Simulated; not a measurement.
**Where Li_i (6-fold void) puts its levels in the gap of Li6MgBr8 (Fm-3m)**

Charge states of Li_i (6-fold void) in Li6MgBr8 (Fm-3m), set against the band edges. Model: a cell of 60 host atoms with 1 Li put in.

Calculated with an electronic-structure code; place-levels on PBEsol runs: charge-transition levels and formation energies with image-charge correction and potential alignment at the atomic sites.

**1. The structure**

The cell holds 61 atoms: 25 Li, 4 Mg and 32 Br. Cell: a = 10.847 Å, b = 10.847 Å, c = 10.847 Å, α = 90.0°, β = 90.0°, γ = 90.0°. It derives from Li6MgBr8 (space group Fm-3m). Nearest the centre at fractional (0.500, 0.500, 0.500): Li61 at 0.00 Å, Br60 at 2.77 Å, Br44 at 2.77 Å, Br52 at 2.77 Å, Br39 at 2.77 Å, Br46 at 2.77 Å, Br56 at 2.77 Å, Li16 at 3.84 Å.

Known beforehand: the electronic dielectric constant, 3.52, and the static one, 11.03, from a response run on this crystal (DFPT, PBEsol) at that run's own cell.

The cell's shortest repeat is 10.8 Å.

**2. Charge states**

Levels follow from differences of total energies between charge states, each relaxed by itself.

Each atom starts 0.05 Å or so off its site in a random direction: a symmetric start keeps its symmetry, and would miss off-centre moves and Jahn–Teller distortions. Forces are taken at one point at (¼, ¼, ¼). The cell holds 1 electron more than the neutral one, with a uniform background that keeps it neutral on the whole.

The sampling was tested on the host first: at the k-points planned (1x1x1 shifted 0.25 0.25 0.25) its energy lies 0.000 eV an atom from the dense-mesh value, under the bound of 0.02 eV set for this test; that bounds the host's error, not the defect's.

One of the inputs; charge, spin and start change from state to state.

Contents of qm1.relax/input.yaml:

```yaml
crystal:
  lattice:
    - [10.84714592, 0.0, 0.0]
    - [0.0, 10.84714592, 0.0]
    - [0.0, 0.0, 10.84714592]
  atoms:
    - { symbol: Li, position: [0.25, 0.0, 0.25] }
    - { symbol: Li, position: [0.25, 0.5, 0.75] }
    - { symbol: Li, position: [0.75, 0.0, 0.75] }
    - { symbol: Li, position: [0.75, 0.5, 0.25] }
    - { symbol: Li, position: [0.0, 0.25, 0.25] }
    - { symbol: Li, position: [0.0, 0.75, 0.75] }
    - { symbol: Li, position: [0.5, 0.25, 0.75] }
    - { symbol: Li, position: [0.5, 0.75, 0.25] }
    - { symbol: Li, position: [0.0, 0.25, 0.75] }
    - { symbol: Li, position: [0.0, 0.75, 0.25] }
    - { symbol: Li, position: [0.5, 0.25, 0.25] }
    - { symbol: Li, position: [0.5, 0.75, 0.75] }
    - { symbol: Li, position: [0.25, 0.0, 0.75] }
    - { symbol: Li, position: [0.25, 0.5, 0.25] }
    - { symbol: Li, position: [0.75, 0.0, 0.25] }
    - { symbol: Li, position: [0.75, 0.5, 0.75] }
    - { symbol: Li, position: [0.25, 0.25, 0.0] }
    - { symbol: Li, position: [0.25, 0.75, 0.5] }
    - { symbol: Li, position: [0.75, 0.25, 0.5] }
    - { symbol: Li, position: [0.75, 0.75, 0.0] }
    - { symbol: Li, position: [0.25, 0.25, 0.5] }
    - { symbol: Li, position: [0.25, 0.75, 0.0] }
    - { symbol: Li, position: [0.75, 0.25, 0.0] }
    - { symbol: Li, position: [0.75, 0.75, 0.5] }
    - { symbol: Mg, position: [0.0, 0.0, 0.0] }
    - { symbol: Mg, position: [0.0, 0.5, 0.5] }
    - { symbol: Mg, position: [0.5, 0.0, 0.5] }
    - { symbol: Mg, position: [0.5, 0.5, 0.0] }
    - { symbol: Br, position: [0.25, 0.25, 0.25] }
    - { symbol: Br, position: [0.25, 0.75, 0.75] }
    - { symbol: Br, position: [0.75, 0.25, 0.75] }
    - { symbol: Br, position: [0.75, 0.75, 0.25] }
    - { symbol: Br, position: [0.25, 0.25, 0.75] }
    - { symbol: Br, position: [0.25, 0.75, 0.25] }
    - { symbol: Br, position: [0.75, 0.25, 0.25] }
    - { symbol: Br, position: [0.75, 0.75, 0.75] }
    - { symbol: Br, position: [0.0, 0.24494824, 0.0] }
    - { symbol: Br, position: [0.0, 0.74494824, 0.5] }
    - { symbol: Br, position: [0.5, 0.24494824, 0.5] }
    - { symbol: Br, position: [0.5, 0.74494824, 0.0] }
    - { symbol: Br, position: [0.25505176, 0.0, 0.5] }
    - { symbol: Br, position: [0.25505176, 0.5, 0.0] }
    - { symbol: Br, position: [0.75505176, 0.0, 0.0] }
    - { symbol: Br, position: [0.75505176, 0.5, 0.5] }
    - { symbol: Br, position: [0.24494824, 0.0, 0.0] }
    - { symbol: Br, position: [0.24494824, 0.5, 0.5] }
    - { symbol: Br, position: [0.74494824, 0.0, 0.5] }
    - { symbol: Br, position: [0.74494824, 0.5, 0.0] }
    - { symbol: Br, position: [0.0, 0.0, 0.75505176] }
    - { symbol: Br, position: [0.0, 0.5, 0.25505176] }
    - { symbol: Br, position: [0.5, 0.0, 0.25505176] }
    - { symbol: Br, position: [0.5, 0.5, 0.75505176] }
    - { symbol: Br, position: [0.0, 0.0, 0.24494824] }
    - { symbol: Br, position: [0.0, 0.5, 0.74494824] }
    - { symbol: Br, position: [0.5, 0.0, 0.74494824] }
    - { symbol: Br, position: [0.5, 0.5, 0.24494824] }
    - { symbol: Br, position: [0.0, 0.25505176, 0.5] }
    - { symbol: Br, position: [0.0, 0.75505176, 0.0] }
    - { symbol: Br, position: [0.5, 0.25505176, 0.0] }
    - { symbol: Br, position: [0.5, 0.75505176, 0.5] }
  supercell: [1, 1, 1]
  defects: [{ interstitial: { symbol: Li, position: [0.5, 0.5, 0.5] } }]
total_charge: -1
basis:
  ecutwfc: 420
  xc_grid: 2
hamiltonian:
  xc: pbesol
kpoints:
  mp_grid: { grid: [1, 1, 1], shift: [0.25, 0.25, 0.25] }
scf:
  occupations: { method: fixed }
  max_iter: 100
output:
  forces: true
  charged_corrections: { epsilon: 3.52, static_epsilon: 11.03 }
relax:
  f_tol: 0.02
  max_steps: 80
  random_displacement: { amplitude: 0.05, seed: 7703 }
checkpoint:
  write: "../qm1.relax.run"
  compress: false
  write_wavefunctions: true
  write_every: 100000
```

Run with:

```bash
> dft run input.yaml --threads 4 --pin off --max-ram 7536MiB --backend cpu --events-out ev --progress --plain --runs-dir out
```

Defect states can disperse in a cell of this size, so the energy is taken again at a 2×2×2 shifted mesh, on the relaxed structure.

The run of this state that the levels use, under PBEsol:

Contents of qm1.point/input.yaml:

```yaml
crystal:
  checkpoint: "../qm1.relax.run"
  host: checkpoint
total_charge: -1
basis:
  ecutwfc: 420
  xc_grid: 2
hamiltonian:
  xc: pbesol
kpoints:
  mp_grid: { grid: [2, 2, 2], shift: [0.5, 0.5, 0.5] }
scf:
  occupations: { method: fermi_dirac, width: 0.01 }
  max_iter: 100
output:
  forces: true
  eigenvalues: true
  charged_corrections:
    epsilon: 3.52
    static_epsilon: 11.03
    defect_position: [0.5, 0.5, 0.5]
  eigenstates: { localisation: true }
  populations: true
  band_densities: [{ bands: [v1, v1] }, { bands: [c1, c1] }]
  write_density: true
  write_potential: true
  volumetric_format: npy
checkpoint:
  read: "../qm1.relax.run"
  write: "../qm1.point.run"
  compress: false
  write_wavefunctions: false
  write_every: 100000
```

Relaxations under PBEsol at one point at (¼, ¼, ¼); times on 4 threads of Intel Xeon 6975P-C (Granite Rapids), shared host:

```
charge  moment (μB)  occupations    outcome  steps  largest displacement against the far atoms (Å)     time
    −1            0        fixed  converged     19                                            0.81  2.2 min
     0            1        fixed  converged      4                                            0.08     65 s
    +1            0        fixed  converged      4                                            0.08     33 s
```

Single points under PBEsol at a 2×2×2 shifted mesh; times on 4 threads of Intel Xeon 6975P-C (Granite Rapids), shared host:

```
charge  moment (μB)  occupations    outcome     time
    −1            0  fermi-dirac  converged     65 s
     0            1  fermi-dirac  converged  2.3 min
    +1            0  fermi-dirac  converged     65 s
```

Distances (Å) from Li61 to the nearest atoms after relaxation with PBEsol:

```
charge  moment (μB)       1.       2.       3.       4.       5.       6.
    −1            0  Br 2.42  Br 2.48  Br 2.71  Br 2.71  Br 2.80  Br 2.80
     0            1  Br 2.69  Br 2.69  Br 2.69  Br 2.69  Br 2.69  Br 2.70
    +1            0  Br 2.70  Br 2.70  Br 2.70  Br 2.71  Br 2.71  Br 2.72
```

**3. place-levels, PBEsol**

A charged cell interacts with its images and the background, and its potential has another zero than the host's. place-levels removes the first by a point-charge model, screened by the static dielectric constant since the ions have relaxed around the charge, and the second by comparing potentials at atoms far from the defect.

The host is a run of the defect-free crystal in the same cutoffs, grids and k-points, so that basis and sampling errors cancel in part in the differences. Its band edges come from a run of the primitive cell that searches the zone for them. Chemical potentials are energies per atom of Li (bcc), run with the same functional and cutoff.

Contents of levels.point.yaml:

```yaml
host:
  run: host.point.run
  levels_from: { run: edges.point.run }
states: [qm1.point.run, q0_M1.point.run, qp1.point.run]
geometry_from:
  qm1.point.run: qm1.relax.run
  q0_M1.point.run: q0_M1.relax.run
  qp1.point.run: qp1.relax.run
  host.point.run: host.relax.run
chemical_potentials:
  Li:
    energy: -202.99658
    dataset: "<sha256 of the dataset>"
epsilon: 3.52
static_epsilon: 11.03
vertical:
  - { from: qm1.point.run, to: qm1.point_neutral.run }
  - { from: qp1.point.run, to: qp1.point_neutral.run }
```

Run with:

```bash
> dft place-levels levels.point.yaml -- --threads 4 --pin off --max-ram 7536MiB
```

Numbers of over 12 decimals in the logs are rounded to 6 here.

The log of the run:

```text
[... repeated set-up lines and file paths are left out, and long positions are rounded to six places ...]
(+1/0) 4.764 eV above the valence edge (+4.861 eV without the band-filling correction), in the conduction band; not on the lower envelope
(0/-1) 4.662 eV above the valence edge (+4.565 eV without the band-filling correction), 0.016 eV under the conduction edge; not on the lower envelope
(+1/-1) 4.713 eV above the valence edge, in the conduction band: charges between them are lowest nowhere
formation energy of charge +1: -3.624 eV with the Fermi level at the valence edge
formation energy of charge 0: +1.139 eV with the Fermi level at the valence edge
formation energy of charge -1: +5.801 eV with the Fermi level at the valence edge
vertical -1 to 0: no energy, since no alignment is typed
  the change from vertical[0].from (qm1.point.run) to vertical[0].to (qm1.point_neutral.run): by its potential at epsilon 3.52 it stands at 0.033 0.537 0.537, with an rms radius of about 2.2 Å (1.3 1.2 1.2 Å across the planes of the cell's vectors); [...]
vertical +1 to 0: no energy, since no alignment is typed
  the change from vertical[1].from (qp1.point.run) to vertical[1].to (qp1.point_neutral.run): by its potential at epsilon 3.52 it stands at 0.499 0.501 0.500, with an rms radius of about 6.1 Å (3.5 3.5 3.6 Å across the planes of the cell's vectors); [...]
  edges by pbesol of host.levels_from (edges.point.run), its mesh sampled to repeats of 38.35 Å (the valence edge +0.047 eV and the conduction edge -0.594 eV from those of the host's own run), gap 4.678 eV; the host is sampled to repeats of 30.68 Å
  the defect's cells are sampled to repeats of 30.68 Å, like sampling
  charge +1: -100389.2237 eV with its correction of +0.230 eV, at epsilon 11.03, aligned at sites: +0.0589 eV, mean over 34 atomic sites at or beyond 5.42 Å from the defect at [0.5000, 0.5000, 0.5000], with +0.000000 for the charge's moments and without [...]
  charge 0: +0.000 eV for its dipole among its images, +0.000 omitted
  charge -1: -100375.0245 eV with its correction of -0.063 eV, at epsilon 11.03, aligned at sites: +0.2335 eV, mean over 34 atomic sites at or beyond 5.42 Å from the defect at [0.5000, 0.5000, 0.5000], with +0.000000 for the charge's moments and without [...]
  of states[2] (qp1.point.run): it parts from the run at its places by a charge that spreads by about 3.6 Å along one vector (1.9 Å or more is wide), by its potential at epsilon 3.52, taken for that of held ions (one typed too small widens it), where the cell [...]
  of states[1] (q0_M1.point.run): a band-filling correction moves a carrier to the host's band edge, which changes its energy by -0.097 eV
  of vertical[1].from (qp1.point.run): it parts from the run at its places by a charge that spreads by about 3.6 Å along one vector (1.9 Å or more is wide), by its potential at epsilon 3.52, taken for that of held ions (one typed too small widens it), where [...]
```

It took 0.42 s on 4 threads of Intel Xeon 6975P-C (Granite Rapids), shared host.

Levels between the charges placed, in eV above the valence top:

```
        gap (eV)  (+1/0)  (0/−1)
PBEsol      4.68    4.76    4.66
```

Corrections by state:

```
charge  moment (μB)  image terms and alignment (eV)  band filling (eV)  ε used  over the lowest of its charge, as the program ranks them, band filling apart (eV)
    +1          0.0                           0.230                  -   11.03                                                                              0.000
     0          1.0                           0.000             -0.097       -                                                                              0.000
    −1          0.0                          -0.063                  -   11.03                                                                              0.000
```

The charged structures listed were also run neutral, and place-levels reads from each pair, by the potential or the spins, how wide the charge is by which they differ; that can be the carrier of either run.

```
charge  rms radius (Å)  spread where it is widest against the cell (Å)  wide from (Å)  reading
    +1             6.1                                            3.55           1.88     wide
    −1             2.2                                            1.26           1.88   narrow
```

The neutral runs of these pairs need not share the spin of the lowest neutral state, and very wide values only mean spread over the cell.

From the program's caveats on the states, each cut to its opening words:

- charge +1: it parts from the run at its places by a charge that spreads by about 3.6 Å along one vector (1.9 Å or more is wide), by its potential at epsilon 3.52, taken [...]
- charge +1: its alignment with the host at atomic sites is doubtful: the mean over the far sites moves by -0.0766 eV from their farther parts to their nearer, more than [...]
- charge 0 (1 μB): a band-filling correction moves a carrier to the host's band edge, which changes its energy by -0.097 eV

Formation energies (eV), elemental references (Δμ(Li) = 0.00 eV):

```
charge  Fermi level at the valence top  at the conduction bottom
    +1                           -3.62                      1.05
     0                            1.14                      1.14
    −1                            5.80                      1.12
```

**4. The same at the relaxations' own k-points**

The relaxations' own energies give the levels at their sampling, for comparison.

Contents of levels.relax_mesh.yaml:

```yaml
host:
  run: host.relax.run
  levels_from: { run: edges.relax.run }
states: [qm1.relax.run, q0_M1.relax.run, qp1.relax.run]
chemical_potentials:
  Li:
    energy: -202.99658
    dataset: "<sha256 of the dataset>"
```

Run with:

```bash
> dft place-levels levels.relax_mesh.yaml -- --threads 4 --pin off --max-ram 7536MiB
```

The log of the run:

```text
[...]
formation energy of charge +1: -3.624 eV with the Fermi level at the valence edge
formation energy of charge 0: +1.142 eV with the Fermi level at the valence edge
formation energy of charge -1: +5.756 eV with the Fermi level at the valence edge
  edges by pbesol of host.levels_from (edges.relax.run), its mesh sampled to repeats of 38.35 Å (the valence edge +0.047 eV and the conduction edge -0.595 eV from those of the host's own run), gap 4.678 eV; the host is sampled to repeats of 15.34 Å
[... the lines on each state left out ...]
```

Elapsed: 0.15 s, on 4 threads.

Levels between neighbouring charges, in eV above the valence top:

```
                        gap (eV)  (+1/0)  (0/−1)
one point at (¼, ¼, ¼)      4.68    4.77    4.61
  a 2×2×2 shifted mesh      4.68    4.76    4.66
```

Going from one point at (¼, ¼, ¼) to a 2×2×2 shifted mesh moves formation energies against the elements by up to 0.05 eV; band-filling terms, which differ between samplings, are in these energies.

**5. A changed set-up**

In this try the input is made faulty on purpose, to show what that does.

A choice is tested by changing it alone.

levels.try0.yaml is levels.point.yaml with these lines changed:

```diff
-epsilon: 3.52
-static_epsilon: 11.03
+epsilon: 1.0001
+static_epsilon: 1.0001
```

Run with:

```bash
> dft place-levels levels.try0.yaml -- --threads 4 --pin off --max-ram 7536MiB
```

The log of the run:

```text
(+1/0) 3.706 eV above the valence edge, 0.972 eV under the conduction edge
[...]
formation energy of charge +1: -2.470 eV with the Fermi level at the valence edge
formation energy of charge 0: +1.237 eV with the Fermi level at the valence edge
formation energy of charge -1: +6.665 eV with the Fermi level at the valence edge
vertical -1 to 0: no energy, since no alignment is typed
vertical +1 to 0: no energy, since no alignment is typed
[...]
[... the lines on each state left out ...]
```

The job ended after 0.34 s (4 threads of Intel Xeon 6975P-C (Granite Rapids), shared host).

The change: no screening of the image charge.

Levels in eV above the valence top; the changed ones are not the defect's:

```
           gap (eV)  (+1/0)  (0/−1)
  changed      4.68    3.71    5.43
as set up      4.68    4.76    4.66
```

The largest shift is 1.06 eV, band-filling terms included.

**6. Summary of results**

* gap of the host: 4.68 eV (PBEsol)
* level (plus 1/0): 4.76 eV above the valence top, past the conduction bottom, not a change between lowest states (4.86 eV above the valence top without the band-filling term)
* level (0/minus 1): 4.66 eV above the valence top, not a change between lowest states (4.56 eV above the valence top without the band-filling term)
* lowest of the charges placed, just above the valence top (0.02 eV): +1
* lowest of the charges placed, just below the conduction bottom (0.02 eV): +1
* lowest formation energy at mid-gap of the charges run, elemental references: -1.29 eV

**Reading.** Of the charges placed (−1, 0 and +1), +1 is the lowest from 0.02 eV above the valence top to 0.02 eV below the conduction bottom, a gap of 4.68 eV. Charges above +1 were not placed, so these runs say nothing of levels that involve them. States placed: +1 at 0 μB; 0 at 1 μB; −1 at 0 μB. Other spin states or structures, where not listed, weren't placed. The program finds carriers beyond a band edge of the host and adds a band-filling term at charge 0 (-0.10 eV); steps to such a charge show no bound level, and a defect level inside a band would be read the same way. Going from one point at (¼, ¼, ¼) to a 2×2×2 shifted mesh moves formation energies against the elements by up to 0.05 eV; band-filling terms, which differ between samplings, are in these energies. The program doubts the alignment of potentials for at least one state, a sign that the cell is small. What this leaves open: PBEsol makes the gap too small and tends to spread out bound carriers.

[Logs are printed without paths, hosts, clocks, repeated set-up lines and the standing remarks that a program may print on its own settings, such as how far it seeks lower states.]

[Hosts, paths, dates, database ids (printed as entryN), source tags and the programs' standing remarks are cut or masked in the printed files.]

[Where a table of states has a column of steps, it counts the stored structures, which are thinned; the runs took as many ionic steps or more.]

[A defect's name tells the site on which it was built; relaxed atoms can leave that site.]

[For some hosts the program warned that the k-mesh of the response run may be too coarse for force constants and the static dielectric constant; such warnings are not shown here.]
